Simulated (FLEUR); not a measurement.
# Magnetic state of FeAgO2 from several starts, part 2 of 2

Wanted: the moments of FeAgO2 and the energy of each order that was tried.

FLEUR MaX-R8.1; PBEsol; all-electron FLAPW, Dirac cores, scalar-relativistic bands.

So far. Step 2 (Run 1 (ferro +)): After 34 cycles the largest moment stands at 3.76 μB.

## 4. Run 3 (antiferro q=(0,0,1/2) +-)

Another pattern of signs weighs the neighbour shells otherwise.

The cell is doubled to 8 atoms to hold this order. The mesh is halved along the doubled vector, so that both cells sample the same points. The k list default-1 (kpts.xml, not shown) is a Γ-centred 8×8×4 mesh.

inp.xml reads:

```
<?xml version="1.0" encoding="UTF-8" standalone="no"?>
<fleurInput fleurInputVersion="0.39">
   <comment>
      FeAgO2
   </comment>
   <calculationSetup>
      <cutoffs Kmax="4.4" Gmax="13.2" GmaxXC="13.2" numbands="0"/>
      <scfLoop itmax="130" minDistance="0.00002" maxIterBroyd="15" imix="Anderson" alpha="0.05" precondParam="0.0" spinf="2.0" sdNocoIR="T"/>
      <coreElectrons ctail="T" frcor="F" kcrel="0" coretail_lmax="0"/>
      <xcFunctional name="PBEs" relativisticCorrections="F"/>
      <magnetism jspins="2"/>
      <soc l_soc="F" theta="0.0" phi="0.0" spav="F"/>
      <expertModes spex="0" secvar="F"/>
      <geometryOptimization l_f="F" forcealpha="1.0" forcemix="BFGS" epsdisp="0.00001" epsforce="0.00001"/>
      <ldaU l_linMix="F" mixParam="0.05" spinf="1.0"/>
   </calculationSetup>
   <cell>
      <bzIntegration valenceElectrons="90.0" mode="hist" fermiSmearingEnergy="0.00293995">
         <kPointListSelection listName="default-1"/>
         <xi:include xmlns:xi="http://www.w3.org/2001/XInclude" href="kpts.xml"> </xi:include>
      </bzIntegration>
      <xi:include xmlns:xi="http://www.w3.org/2001/XInclude" href="sym.xml"> </xi:include>
      <bulkLattice scale="1.0">
         <bravaisMatrix>
            <row-1>    2.8715333326359298     1.6578805424953391    11.7100028855009892</row-1>
            <row-2>   -2.8715333326359298     1.6578805424953391    11.7100028855009892</row-2>
            <row-3>    0.0000000000000000    -6.6315221703593012    23.4200057710019784</row-3>
         </bravaisMatrix>
      </bulkLattice>
   </cell>
   <atomSpecies>
      <species name="Iron (Fe) 4.001" element="Fe" atomicNumber="26">
         <mtSphere radius="2.4" gridPoints="793" logIncrement="0.015"/>
         <atomicCutoffs lmax="10" lnonsphr="8"/>
         <electronConfig flipSpins="F">
            <coreConfig>(1s1/2) (2s1/2) (2p1/2) (2p3/2)</coreConfig>
            <valenceConfig>(3s1/2) (3p1/2) (3p3/2) (4s1/2) (3d3/2) (3d5/2)</valenceConfig>
            <stateOccupation state="(3d3/2)" spinUp="2.0" spinDown="0.4"/>
            <stateOccupation state="(3d5/2)" spinUp="3.0" spinDown="0.6"/>
         </electronConfig>
         <energyParameters s="4" p="4" d="3" f="4"/>
         <lo type="SCLO" l="0" n="3" eDeriv="0"/>
         <lo type="SCLO" l="1" n="3" eDeriv="0"/>
      </species>
      <species name="Iron (Fe) -4.001" element="Fe" atomicNumber="26">
         <mtSphere radius="2.4" gridPoints="793" logIncrement="0.015"/>
         <atomicCutoffs lmax="10" lnonsphr="8"/>
         <electronConfig flipSpins="F">
            <coreConfig>(1s1/2) (2s1/2) (2p1/2) (2p3/2)</coreConfig>
            <valenceConfig>(3s1/2) (3p1/2) (3p3/2) (4s1/2) (3d3/2) (3d5/2)</valenceConfig>
            <stateOccupation state="(3d3/2)" spinUp="0.4" spinDown="2.0"/>
            <stateOccupation state="(3d5/2)" spinUp="0.6" spinDown="3.0"/>
         </electronConfig>
         <energyParameters s="4" p="4" d="3" f="4"/>
         <lo type="SCLO" l="0" n="3" eDeriv="0"/>
         <lo type="SCLO" l="1" n="3" eDeriv="0"/>
      </species>
      <species name="Silver (Ag)" element="Ag" atomicNumber="47">
         <mtSphere radius="2.45" gridPoints="811" logIncrement="0.016"/>
         <atomicCutoffs lmax="10" lnonsphr="8"/>
         <electronConfig flipSpins="F">
            <coreConfig>(1s1/2) (2s1/2) (2p1/2) (2p3/2) (3s1/2) (3p1/2) (3p3/2) (4s1/2) (3d3/2) (3d5/2)</coreConfig>
            <valenceConfig>(4p1/2) (4p3/2) (5s1/2) (4d3/2) (4d5/2)</valenceConfig>
            <stateOccupation state="(5s1/2)" spinUp="0.500000" spinDown="0.500000"/>
         </electronConfig>
         <energyParameters s="5" p="5" d="4" f="4"/>
         <lo type="SCLO" l="1" n="4" eDeriv="0"/>
      </species>
      <species name="Oxygen (O)" element="O" atomicNumber="8">
         <mtSphere radius="1.35" gridPoints="447" logIncrement="0.023"/>
         <atomicCutoffs lmax="6" lnonsphr="4"/>
         <electronConfig flipSpins="F">
            <coreConfig>(1s1/2)</coreConfig>
            <valenceConfig>(2s1/2) (2p1/2) (2p3/2)</valenceConfig>
            <stateOccupation state="(2p1/2)" spinUp="0.666667" spinDown="0.666667"/>
            <stateOccupation state="(2p3/2)" spinUp="1.333333" spinDown="1.333333"/>
         </electronConfig>
         <energyParameters s="2" p="2" d="3" f="4"/>
      </species>
   </atomSpecies>
   <atomGroups>
      <atomGroup species="Iron (Fe) 4.001">
         <relPos label="                   1">1.000/2.000 1.000/2.000 .0000000000</relPos>
         <force calculate="T" relaxXYZ="TTT"/>
      </atomGroup>
      <atomGroup species="Iron (Fe) -4.001">
         <relPos label="                   2">1.000/2.000 1.000/2.000 1.000/2.000</relPos>
         <force calculate="T" relaxXYZ="TTT"/>
      </atomGroup>
      <atomGroup species="Silver (Ag)">
         <relPos label="                   3">.0000000000 .0000000000 -1.000/4.000</relPos>
         <relPos label="                   4">.0000000000 .0000000000 1.000/4.000</relPos>
         <force calculate="T" relaxXYZ="TTT"/>
      </atomGroup>
      <atomGroup species="Oxygen (O)">
         <relPos label="                   5">.1112000000 .1112000000 -.1944000000</relPos>
         <relPos label="                   7">-.1112000000 -.1112000000 .1944000000</relPos>
         <force calculate="T" relaxXYZ="TTT"/>
      </atomGroup>
      <atomGroup species="Oxygen (O)">
         <relPos label="                   6">.1112000000 .1112000000 .3056000000</relPos>
         <relPos label="                   8">-.1112000000 -.1112000000 -.3056000000</relPos>
         <force calculate="T" relaxXYZ="TTT"/>
      </atomGroup>
   </atomGroups>
   <output dos="F" band="F" slice="F">
      <bandDOS minEnergy="-.5*Htr" maxEnergy="0.5*Htr" sigma="0.015" storeEVData="T"/>
      <plotting iplot="0" polar="F">
         <plot TwoD="T" vec1="  1.0  0.0  0.0" vec2="  0.0  1.0  0.0" vec3="  0.0  0.0  1.0" zero="  0.0  0.0  0.0" file="plot"/>
      </plotting>
      <moessbauerParams electricFieldGradient="F" isomerShift="F" coreHyperfine="F" valenceHyperfine="F"/>
   </output>
</fleurInput>
```

crystal.txt reads:

```
FeAgO2
&input film=F cartesian=F /
1.51955000000  0.87731260150  6.19666666670
-1.51955000000  0.87731260150  6.19666666670
0.00000000000  -3.50925040620  12.39333333340
1.8897261246
1.0 1.0 1.0

8
26 0.50000000000  0.50000000000  0.25000000000 : 4.001
26 0.50000000000  0.50000000000  0.75000000000 : -4.001
47 0.00000000000  0.00000000000  0.00000000000
47 0.00000000000  0.00000000000  0.50000000000
8 0.11120000000  0.11120000000  0.05560000000
8 0.11120000000  0.11120000000  0.55560000000
8 0.88880000000  0.88880000000  0.44440000000
8 0.88880000000  0.88880000000  0.94440000000

&kpt div1=8 div2=8 div3=4 gamma=T /
```

Launch:

```bash
> OMP_NUM_THREADS=1 inpgen -f crystal.txt > inpgen.log  # inp.xml is then edited as shown
> OMP_NUM_THREADS=1 mpirun -n 4 fleur_MPI > fleur.log
```

Log:

```text
[banner, memory and clock lines left out]
Welcome to FLEUR        (www.flapw.de)
      MaX-Release 8.1          (www.max-centre.eu)

 ========== k-point set info ==========
 Selected k-point list: default-1
 k-point list type: mesh
 0 x 0 x 0
 Number of k points: 80

 [... set-up left out ...]
 Iteration:     1   Distance:      29.09771585 me/bohr^3
 Iteration:     2   Distance:      22.26957265 me/bohr^3
 Iteration:     3   Distance:      18.96402218 me/bohr^3
 Iteration:     4   Distance:       9.88156865 me/bohr^3
 Iteration:     5   Distance:       8.85547185 me/bohr^3
[...]
<sumOfEigenvalues value="    -7985.9009102942">
               <coreElectrons value="-7935.0675200786"/>
               <valenceElectrons value="-50.8333902156"/>
            </sumOfEigenvalues>
         [... left out ...]
            <freeEnergy value="-13472.8173032004"/>
            <extrapolationTo0K value="-13472.8160590605"/>
         </totalEnergy>
         <densityConvergence units="me/bohr^3">
            <chargeDensity spin="1" distance="0.0000121667"/>
            <chargeDensity spin="2" distance="0.0000123876"/>
            <overallChargeDensity distance="0.0000160890"/>
            <spinDensity distance="0.0000185500"/>
         </densityConvergence>
      </iteration>
```

Wall time 9.5 min (4 MPI ranks of Intel Xeon 6975P-C (Granite Rapids), shared host); peak memory 0.88 GiB.

Spin moment in the muffin-tin sphere by atom:

```tsv
atom	spin moment in the muffin-tin sphere (μB)
Fe1	3.74
Fe2	-3.74
Ag3	0.00
Ag4	0.00
O5	0.06
O6	-0.06
O7	0.06
O8	-0.06
```

Numbers from this step:

| Item | Value |
| --- | --- |
| free energy | -366614.0355 eV |
| program's band gap on this mesh (in a metal only a level spacing) | 0.01985 eV |
| magnetization | 0 μB |
| final state | antiferromagnetic |

It lies 115 meV a seeded atom under the first start, and its largest moment is 3.74 μB against 3.76 μB.

## 5. Start 4: no spin polarisation

Without spin polarisation no moment can form, so the difference from the other runs is what forming moments gains.

The k list default-1 (kpts.xml, not shown) is a Γ-centred 8×8×8 mesh.

inp.xml reads:

```
<?xml version="1.0" encoding="UTF-8" standalone="no"?>
<fleurInput fleurInputVersion="0.39">
   <comment>
      FeAgO2
   </comment>
   <calculationSetup>
      <cutoffs Kmax="4.4" Gmax="13.2" GmaxXC="13.2" numbands="0"/>
      <scfLoop itmax="130" minDistance="0.00002" maxIterBroyd="15" imix="Anderson" alpha="0.05" precondParam="0.0" spinf="2.0" sdNocoIR="T"/>
      <coreElectrons ctail="T" frcor="F" kcrel="0" coretail_lmax="0"/>
      <xcFunctional name="PBEs" relativisticCorrections="F"/>
      <magnetism jspins="1"/>
      <soc l_soc="F" theta="0.0" phi="0.0" spav="F"/>
      <expertModes spex="0" secvar="F"/>
      <geometryOptimization l_f="F" forcealpha="1.0" forcemix="BFGS" epsdisp="0.00001" epsforce="0.00001"/>
      <ldaU l_linMix="F" mixParam="0.05" spinf="1.0"/>
   </calculationSetup>
   <cell>
      <bzIntegration valenceElectrons="45.0" mode="hist" fermiSmearingEnergy="0.00293995">
         <kPointListSelection listName="default-1"/>
         <xi:include xmlns:xi="http://www.w3.org/2001/XInclude" href="kpts.xml"> </xi:include>
      </bzIntegration>
      <xi:include xmlns:xi="http://www.w3.org/2001/XInclude" href="sym.xml"> </xi:include>
      <bulkLattice scale="1.0">
         <bravaisMatrix>
            <row-1>    2.8715333326170325     1.6578805425142364    11.7100028855009892</row-1>
            <row-2>   -2.8715333326170325     1.6578805425142364    11.7100028855009892</row-2>
            <row-3>    0.0000000000000000    -3.3157610851985480    11.7100028854820923</row-3>
         </bravaisMatrix>
      </bulkLattice>
   </cell>
   <atomSpecies>
      <species name="Iron (Fe)" element="Fe" atomicNumber="26">
         <mtSphere radius="2.4" gridPoints="793" logIncrement="0.015"/>
         <atomicCutoffs lmax="10" lnonsphr="8"/>
         <electronConfig flipSpins="F">
            <coreConfig>(1s1/2) (2s1/2) (2p1/2) (2p3/2)</coreConfig>
            <valenceConfig>(3s1/2) (3p1/2) (3p3/2) (4s1/2) (3d3/2) (3d5/2)</valenceConfig>
            <stateOccupation state="(3d3/2)" spinUp="1.200000" spinDown="1.200000"/>
            <stateOccupation state="(3d5/2)" spinUp="1.800000" spinDown="1.800000"/>
         </electronConfig>
         <energyParameters s="4" p="4" d="3" f="4"/>
         <lo type="SCLO" l="0" n="3" eDeriv="0"/>
         <lo type="SCLO" l="1" n="3" eDeriv="0"/>
      </species>
      <species name="Silver (Ag)" element="Ag" atomicNumber="47">
         <mtSphere radius="2.45" gridPoints="811" logIncrement="0.016"/>
         <atomicCutoffs lmax="10" lnonsphr="8"/>
         <electronConfig flipSpins="F">
            <coreConfig>(1s1/2) (2s1/2) (2p1/2) (2p3/2) (3s1/2) (3p1/2) (3p3/2) (4s1/2) (3d3/2) (3d5/2)</coreConfig>
            <valenceConfig>(4p1/2) (4p3/2) (5s1/2) (4d3/2) (4d5/2)</valenceConfig>
            <stateOccupation state="(5s1/2)" spinUp="0.500000" spinDown="0.500000"/>
         </electronConfig>
         <energyParameters s="5" p="5" d="4" f="4"/>
         <lo type="SCLO" l="1" n="4" eDeriv="0"/>
      </species>
      <species name="Oxygen (O)" element="O" atomicNumber="8">
         <mtSphere radius="1.35" gridPoints="447" logIncrement="0.023"/>
         <atomicCutoffs lmax="6" lnonsphr="4"/>
         <electronConfig flipSpins="F">
            <coreConfig>(1s1/2)</coreConfig>
            <valenceConfig>(2s1/2) (2p1/2) (2p3/2)</valenceConfig>
            <stateOccupation state="(2p1/2)" spinUp="0.666667" spinDown="0.666667"/>
            <stateOccupation state="(2p3/2)" spinUp="1.333333" spinDown="1.333333"/>
         </electronConfig>
         <energyParameters s="2" p="2" d="3" f="4"/>
      </species>
   </atomSpecies>
   <atomGroups>
      <atomGroup species="Iron (Fe)">
         <relPos label="                   1">1.000/2.000 1.000/2.000 1.000/2.000</relPos>
         <force calculate="T" relaxXYZ="TTT"/>
      </atomGroup>
      <atomGroup species="Silver (Ag)">
         <relPos label="                   2">.0000000000 .0000000000 .0000000000</relPos>
         <force calculate="T" relaxXYZ="TTT"/>
      </atomGroup>
      <atomGroup species="Oxygen (O)">
         <relPos label="                   3">.1112000000 .1112000000 .1112000000</relPos>
         <relPos label="                   4">-.1112000000 -.1112000000 -.1112000000</relPos>
         <force calculate="T" relaxXYZ="TTT"/>
      </atomGroup>
   </atomGroups>
   <output dos="F" band="F" slice="F">
      <bandDOS minEnergy="-.5*Htr" maxEnergy="0.5*Htr" sigma="0.015" storeEVData="T"/>
      <plotting iplot="0" polar="F">
         <plot TwoD="T" vec1="  1.0  0.0  0.0" vec2="  0.0  1.0  0.0" vec3="  0.0  0.0  1.0" zero="  0.0  0.0  0.0" file="plot"/>
      </plotting>
      <moessbauerParams electricFieldGradient="F" isomerShift="F" coreHyperfine="F" valenceHyperfine="F"/>
   </output>
</fleurInput>
```

crystal.txt reads:

```
FeAgO2
&input film=F cartesian=F /
1.51954999999  0.87731260151  6.19666666670
-1.51954999999  0.87731260151  6.19666666670
0.00000000000  -1.75462520311  6.19666666669
1.8897261246
1.0 1.0 1.0

4
26 0.50000000000  0.50000000000  0.50000000000
47 0.00000000000  0.00000000000  0.00000000000
8 0.11120000000  0.11120000000  0.11120000000
8 0.88880000000  0.88880000000  0.88880000000

&kpt div1=8 div2=8 div3=8 gamma=T /
```

Log:

```text
[banner, memory and clock lines left out]
Welcome to FLEUR        (www.flapw.de)
      MaX-Release 8.1          (www.max-centre.eu)

 ========== k-point set info ==========
 Selected k-point list: default-1
 k-point list type: mesh
 0 x 0 x 0
 Number of k points: 68

 [... set-up left out ...]
 Iteration:     1   Distance:      53.12751514 me/bohr^3
 Iteration:     2   Distance:      34.40253732 me/bohr^3
 Iteration:     3   Distance:      30.26790675 me/bohr^3
 Iteration:     4   Distance:      22.96202056 me/bohr^3
 Iteration:     5   Distance:      20.38339014 me/bohr^3
[...]
<FermiEnergy value="0.2503364430" units="Htr"/>
         [... left out ...]
         <totalEnergy value="    -6736.3864866342" units="Htr">
            <sumOfEigenvalues value="    -3992.9394212933">
               <coreElectrons value="-3967.7900424209"/>
               <valenceElectrons value="-25.1493788724"/>
            </sumOfEigenvalues>
         [... left out ...]
            <freeEnergy value="-6736.3916819078"/>
            <extrapolationTo0K value="-6736.3890842710"/>
         </totalEnergy>
         <densityConvergence units="me/bohr^3">
            <chargeDensity spin="1" distance="0.0000144594"/>
         </densityConvergence>
      </iteration>
```

Wall time 47 s (4 MPI ranks); peak memory 0.33 GiB.

Numbers from this step:

* free energy: -183306.5560 eV
* program's band gap on this mesh (in a metal only a level spacing): 0.002451 eV
* final state: non-magnetic (no spin polarisation)

It lies 347 meV a seeded atom over the first start.

## 6. The states side by side

Free energies are divided by the number of seeded atoms, so that cells of unlike size compare. Wavevectors q in the names are fractions of the primitive cell's reciprocal vectors.

Orders:

```tsv
start	final state	typed order kept	energy over the lowest (meV a seeded atom)	largest sphere moment (μB)	net moment (μB a primitive cell)	mesh matched	CPU time (s)
ferro +	ferromagnetic	yes	115.1	3.758	4.398	yes	435.3
antiferro q=(0,0,1/2) +-	antiferromagnetic	yes	0	3.741	0	yes	2282
no spin polarisation	non-magnetic	-	461.8	0	0	yes	188.4
```

## 7. Outcome

```json
{
  "lowest state found": "antiferromagnetic (typed antiferro q=(0,0,1/2) +-)",
  "largest site spin moment": "3.74 μB",
  "next finished state": "ferromagnetic, 115 meV a seeded atom higher",
  "energy gained by spin polarisation": "462 meV a seeded atom"
}
```

The lowest state found is antiferromagnetic, reached from the start antiferro q=(0,0,1/2) +-, with moments up to 3.74 μB. The next finished state costs 115 meV a seeded atom. Forming the largest moments gains far more than ordering them, so they should outlast the ordering temperature. 1 start gave no converged result and is missing from the ranking; where cut off, the energy had nearly settled 103 meV a seeded atom over the lowest. Only 4 starts were tried; other patterns of signs, canted and longer-period orders were not.

[Logs and program files are shortened in this print: banners, set-up blocks, solver, clock and traceback lines can be left out without a mark of their own.]

[Logs are printed without paths, hosts, clocks, repeated set-up lines and the standing remarks that a program may print on its own settings, such as how far it seeks lower states.]

[Hosts, paths, dates, database ids (printed as entryN), source tags and the programs' standing remarks are cut or masked in the printed files.]

[Where a cell is said to come from a database of computed structures, the database is the Materials Project.]
